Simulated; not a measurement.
# The vacancy V_O in Al2O3 (R-3c) at charge +1, part 2 of 2

One charge state (+1) of a vacancy in Al2O3 (R-3c), run in a cell of 80 host atoms with 1 O taken out.

Plane-wave PAW DFT, PBEsol; relaxation and single points of a defect supercell at fixed charge in a uniform background.

So far: The structure; Geometry, PBEsol.

## (3) Single point on the relaxed structure

Level of this step: plane-wave PAW DFT, PBEsol; single point of a charged defect supercell on the structure relaxed with PBEsol; PAW set soft_1.

The relaxed structure is kept and the sampling changed to a 2×2×2 shifted mesh. This run also reports how far each state near the gap is spread, and the spin density at the nuclei.

The sampling is now a 2×2×2 shifted mesh.

Input file qp1_M1.point/input.yaml:

```yaml
crystal:
  checkpoint: "../qp1_M1.relax.run"
  host: checkpoint
total_charge: 1
basis:
  ecutwfc: 420
  xc_grid: 2
hamiltonian:
  xc: pbesol
  pseudopotentials: { kind: paw, paw: { folder: soft_1 }, xc_functional: pbe }
kpoints:
  mp_grid: { grid: [2, 2, 2], shift: [0.5, 0.5, 0.5] }
magnetization:
  spin_polarized: true
  initial_magnetization: 1
  spin_locking: { lock_magnetization: hard }
scf:
  occupations: { method: fermi_dirac, width: 0.01 }
  max_iter: 60
output:
  forces: true
  eigenvalues: true
  charged_corrections:
    epsilon: [3.29, 3.29, 3.26]
    static_epsilon: [9.66, 9.66, 11.75]
    defect_position: [0.625, 0.277916, 0.472084]
  eigenstates: { localisation: true }
  populations: true
  efg: {}
checkpoint:
  read: "../qp1_M1.relax.run"
  write: "../qp1_M1.point.run"
  compress: false
  write_wavefunctions: false
  write_every: 100000
```

Command:

```
> dft run input.yaml --threads 4 --pin off --max-ram 7536MiB --backend cpu --events-out ev --progress --plain --runs-dir out
```

Numbers of over 12 decimals in the logs are rounded to 6 here.

What it wrote:

```text
[...]
Warning: at least one further symmetry operation maps every atom of the structure, as the run holds it, onto an atom to within 2.96e-5 (fractional), and is not used: no operation is sought that the atoms, as the run holds them, miss by more than 2.00e-5, [...]
crystal.checkpoint: the structure is that of <dir>, a `relax` run, at its step 5: its result, under pbesol at a charge of 1 e; 79 atoms read, 0 with a starting moment; crystal.structure_sha256 for this input is
[...]
Crystal: 79 atoms, lattice volume = 654.364 Å³
Basis set: ecut = 420 eV, 12761 PW (Γ), exchange–correlation on 144×144×144 points (8 copies of the dense FFT grid, shifted against one another)
Bands: 268, of which v1, the nominal top of the filled ones, is band 189 counted from 1 (188 counted from 0)
Symmetry: 1 space group operations
[...]
k-points: 4 of 8 (time reversal used)
[...]
Starting moments: Σ|m| = 1 μB on 79 of 79 sites; this step starts from the density that it was given
[...]
iter 1 solved again at ethr=2.61e-7 eV; its pass at ethr=3.10e-3 eV (dr2=9.85e-4 eV) is discarded
[...]
SCF iter   7: F=-43275.846575 eV  HF=-43275.846575 eV  |F-HF|=3.86e-10  |Δ(HF+E_count)|=   4.55e-9  Δρ=3.13e-7 (↑2.57e-7 ↓3.13e-7)  dr2=1.28e-9  dr2_m=1.19e-10  M=1.000 μB ∫|m|=1.024 μB  ethr=8.93e-12  ⟨swp⟩=3.0  Hψ=4685  notcnv=0
SCF 1 converged in 7 iterations: F = -43275.846575 eV  dr2 = 1.28e-9
[...]
SCF converged after 7 iterations
Stability checked in part: among states of this total moment the steps that led to this state did not find it unstable. No probe was made; neither looks for a lower state of another moment (fixed_total_moment; see scf.lower_state_search)
Magnetization: 1.0000 μB (189.0000 up, 188.0000 down)
Absolute magnetization: 1.0258 μB (∫|ρ↑−ρ↓|, with the PAW one-centre terms)
[...]
Per-site moments (μB) at R_I (Å): [(0.000117789, 0.751443), (0.018778, 0.749293), (6.297121159409847e-5, 0.754163), [... 76 left out ...]
Free energy (F): -43275.846575 eV
[...]
Internal energy: -43275.846575 eV  (E = F + TS)
E sigma→0 (E₀):  -43275.846575 eV
Fermi energy:    11.037945 (↑ 12.632709, ↓ 9.802480) eV
[...]
--- Forces (eV/Å), atoms counted from 1 ---
  atom   1  Al     0.00313673    -0.00147669     0.01031620
  atom   2  Al     0.04063785    -0.00054122     0.01462184
  [... 13 atoms left out ...]
  atom  16  O     -0.00493409    -0.02516169    -0.00714982
  [... 1 atom left out ...]
  atom  18  O     -0.01285207    -0.00037636    -0.00814402
  [... 22 atoms left out ...]
  atom  41  Al    -0.01886765    -0.03703357    -0.01590176
  [... 3 atoms left out ...]
  atom  45  O      0.01512682     0.00454264    -0.00686146
  [... 6 atoms left out ...]
  atom  52  Al    -0.01525508     0.02021334     0.02297611
  atom  53  Al    -0.00924082     0.02463696    -0.02346862
  [... 2 atoms left out ...]
  atom  56  O     -0.01172616    -0.01141682     0.00721429
  atom  57  O      0.00734672     0.01133455     0.00947632
  [... 21 atoms left out ...]
  atom  79  O      0.02474229    -0.00980660     0.00714542
  max |Σ_I F_I| component: 1.96e-6 eV/Å
--- PAW observables at the nuclei: V_zz in 10²¹ V/m², potentials from the cell's mean, atoms counted from 1 ---
  [... 2 lines on atoms farther from the defect left out ...]
  atom   2  Al V_zz =    +2.572331   η = 0.2427   by run symmetry: allowed
            electrostatic potential = -1232.078160 V   contact ρ = 10082.641919 e/Å³   contact ρ_s (e/Å³): all electrons +0.889333, valence +0.912600
  [... 26 lines on atoms farther from the defect left out ...]
  atom  16  O  V_zz =    -4.128980   η = 0.3732   by run symmetry: allowed
[...]
atom  18  O  V_zz =    -4.551240   η = 0.7577   by run symmetry: allowed
[...]
atom  41  Al V_zz =    +2.573475   η = 0.2424   by run symmetry: allowed
[...]
atom  45  O  V_zz =    -3.411888   η = 0.6205   by run symmetry: allowed
[...]
atom  52  Al V_zz =    +1.687434   η = 0.2033   by run symmetry: allowed
[...]
atom  53  Al V_zz =    +1.688006   η = 0.2038   by run symmetry: allowed
[...]
atom  56  O  V_zz =    -3.411941   η = 0.6206   by run symmetry: allowed
[...]
atom  57  O  V_zz =    -4.552186   η = 0.7572   by run symmetry: allowed
[...]
atom  79  O  V_zz =    -4.129705   η = 0.3730   by run symmetry: allowed
[...]
F Makov-Payne    = n/a  (the rows are of the electrons' constant alone; dft place-levels tells what screens the charge)
[...]
--- Band table (eV; the first three rows and the last of 8) ---
[...]
[... further k-points left out ...]
--- Löwdin populations: 79 sites ---
  site symbol       q [e]    m [muB]
     0     Al      1.7219     0.0013
     1     Al      1.8336     0.2134
  [... 13 atoms left out ...]
    15      O      6.7665     0.0295
  [... 1 atom left out ...]
    17      O      6.7663     0.0290
  [... 22 atoms left out ...]
    40     Al      1.8335     0.2132
  [... 3 atoms left out ...]
    44      O      6.7761     0.0145
  [... 6 atoms left out ...]
    51     Al      1.7713     0.1039
    52     Al      1.7713     0.1038
  [... 2 atoms left out ...]
    55      O      6.7761     0.0145
    56      O      6.7663     0.0290
  [... 21 atoms left out ...]
    78      O      6.7665     0.0295
  spilling = 0.008050 (of n_electrons = 377.000000)
```

Run time: 53 s. Hardware: 4 threads of Intel Xeon 6975P-C (Granite Rapids), shared host; peak memory 3.8 GiB; 3.3 min of CPU time.

The column dr2 measures how far the density is from self-consistency, as an energy; F and HF (Harris–Foulkes) agree once it is small.

Under PBEsol at a 2×2×2 shifted mesh the largest force component on this structure is 0.04 eV/Å.

From eigenstates.tsv, first k-point; energies on the run's zero. The participation number counts the atoms that a state is spread over, of 79; bands count from 0.

| spin | band | energy (eV) | occupation | participation | largest share on | share |
| --- | --- | --- | --- | --- | --- | --- |
| down | 182 | 7.679 | 1.00 | 40.1 | O48 | 0.05 |
| down | 183 | 7.691 | 1.00 | 38.2 | O27 | 0.06 |
| down | 184 | 7.723 | 1.00 | 43.2 | O5 | 0.04 |
| down | 185 | 7.735 | 1.00 | 34.4 | O66 | 0.06 |
| down | 186 | 7.896 | 1.00 | 43.6 | O39 | 0.04 |
| down | 187 | 7.902 | 1.00 | 46.8 | O36 | 0.03 |
| down | 188 | 11.698 | 0.00 | 10.4 | Al2 | 0.18 |
| down | 189 | 15.072 | 0.00 | 75.5 | Al2 | 0.02 |
| down | 190 | 15.871 | 0.00 | 12.6 | Al41 | 0.17 |
| down | 191 | 16.209 | 0.00 | 16.5 | Al53 | 0.11 |
| down | 192 | 16.321 | 0.00 | 39.3 | Al2 | 0.07 |
| up | 183 | 7.687 | 1.00 | 38.9 | O27 | 0.06 |
| up | 184 | 7.717 | 1.00 | 42.7 | O5 | 0.04 |
| up | 185 | 7.731 | 1.00 | 34.2 | O66 | 0.05 |
| up | 186 | 7.891 | 1.00 | 43.0 | O39 | 0.04 |
| up | 187 | 7.896 | 1.00 | 46.2 | O36 | 0.03 |
| up | 188 | 10.275 | 1.00 | 10.2 | Al2 | 0.19 |
| up | 189 | 14.890 | 0.00 | 27.7 | Al2 | 0.11 |
| up | 190 | 15.220 | 0.00 | 21.2 | Al41 | 0.14 |
| up | 191 | 15.556 | 0.00 | 12.0 | Al52 | 0.14 |
| up | 192 | 15.976 | 0.00 | 24.7 | Al52 | 0.09 |
| up | 193 | 16.591 | 0.00 | 63.3 | Al52 | 0.05 |

Under PBEsol at the first k-point of a 2×2×2 shifted mesh, the highest filled state is spin up, spread over 10 of 79 atoms, and the lowest empty one, 1.42 eV above it, is spin down, spread over 10 of 79 atoms.

Valence electrons by atom (Löwdin), nearest atoms first, with the excess over far atoms of the same element, which can also hold differences between inequivalent host sites (the log counts sites from 0):

| atom | distance from the centre (Å) | electrons | excess |
| --- | --- | --- | --- |
| Al41 | 1.91 | 1.834 | 0.109 |
| Al2 | 1.91 | 1.834 | 0.109 |
| Al53 | 2.04 | 1.771 | 0.047 |
| Al52 | 2.04 | 1.771 | 0.047 |
| O79 | 2.43 | 6.766 | -0.010 |
| O16 | 2.43 | 6.766 | -0.010 |
| O57 | 2.55 | 6.766 | -0.010 |
| O18 | 2.56 | 6.766 | -0.010 |

The atoms' spheres hold 0.27 of the 1 μB, none over 0.03 μB.

Contact couplings A = (2/3) μ0 ge μB gN μN ρs / (2S h), for each element's most abundant magnetic isotope:

| atom | isotope | distance from the centre (Å) | contact spin density (e/Å³) | A (MHz) |
| --- | --- | --- | --- | --- |
| Al2 | 27Al | 1.91 | 0.889 | 153.6 |
| Al41 | 27Al | 1.91 | 0.888 | 153.4 |
| Al52 | 27Al | 2.04 | 0.180 | 31.1 |
| Al53 | 27Al | 2.04 | 0.180 | 31.1 |
| O18 | 17O | 2.56 | 0.247 | -22.2 |
| O57 | 17O | 2.55 | 0.246 | -22.1 |
| O16 | 17O | 2.43 | 0.226 | -20.3 |
| O79 | 17O | 2.43 | 0.226 | -20.3 |
| O47 | 17O | 2.66 | 0.140 | -12.6 |
| O64 | 17O | 2.66 | 0.140 | -12.6 |

## (4) Outcome

```yaml
charge: +1
total_moment: 1.00 μB, locked in the input
energy_gained_in_the_first_finished_relaxation_of_this_state_as_set_up: 3.16 eV, from the randomly displaced start
largest_displacement_from_the_ideal_sites: 0.09 Å
atoms_nearest_to_the_centre: Al 1.91, Al 1.91, Al 2.04, Al 2.04, O 2.43, O 2.43 Å
correction_by_place_levels_image_charge_and_alignment_pbesol: 0.10 eV
highest_filled_state_at_the_first_k_point: spin up, spread over 10 of 79 atoms
lowest_empty_state_at_the_first_k_point: 1.42 eV above it, spin down, spread over 10 of 79 atoms
largest_contact_hyperfine_coupling: 154 MHz (27Al, Al2)
```

At charge +1 the cell relaxes by 3.16 eV from its start (a figure that depends in part on that start) in its first finished relaxation; after the last one (PBEsol) atoms stand up to 0.09 Å from the ideal sites; at the first k-point the highest filled state is spread over 10 of 79 atoms and the lowest empty one lies 1.42 eV above it. place-levels (PBEsol) holds charge +1 at 1 μB, and puts (+2/+1) at 2.17 eV and (+1/0) at 2.68 eV above the valence top, with a gap of 6.60 eV. The energy fell by 3.155 eV from the randomly displaced start; against the sites as typed, Al53 ends farthest off, by 0.09 Å, once the mean shift is taken out. Against a neutral run at the same places, place-levels reads the difference in charge as narrow (0.84 Å where it is widest against the cell, wide from 1.34 Å); the carrier so read can be that of either run. Limits: PBEsol makes the gap too small and tends to spread out bound carriers.

[Logs are printed without paths, hosts, clocks, repeated set-up lines and the standing remarks that a program may print on its own settings, such as how far it seeks lower states.]

[Hosts, paths, dates, database ids (printed as entryN), source tags and the programs' standing remarks are cut or masked in the printed files.]

[A defect's name tells the site on which it was built; relaxed atoms can leave that site.]

[For some hosts the program warned that the k-mesh of the response run may be too coarse for force constants and the static dielectric constant; such warnings are not shown here.]
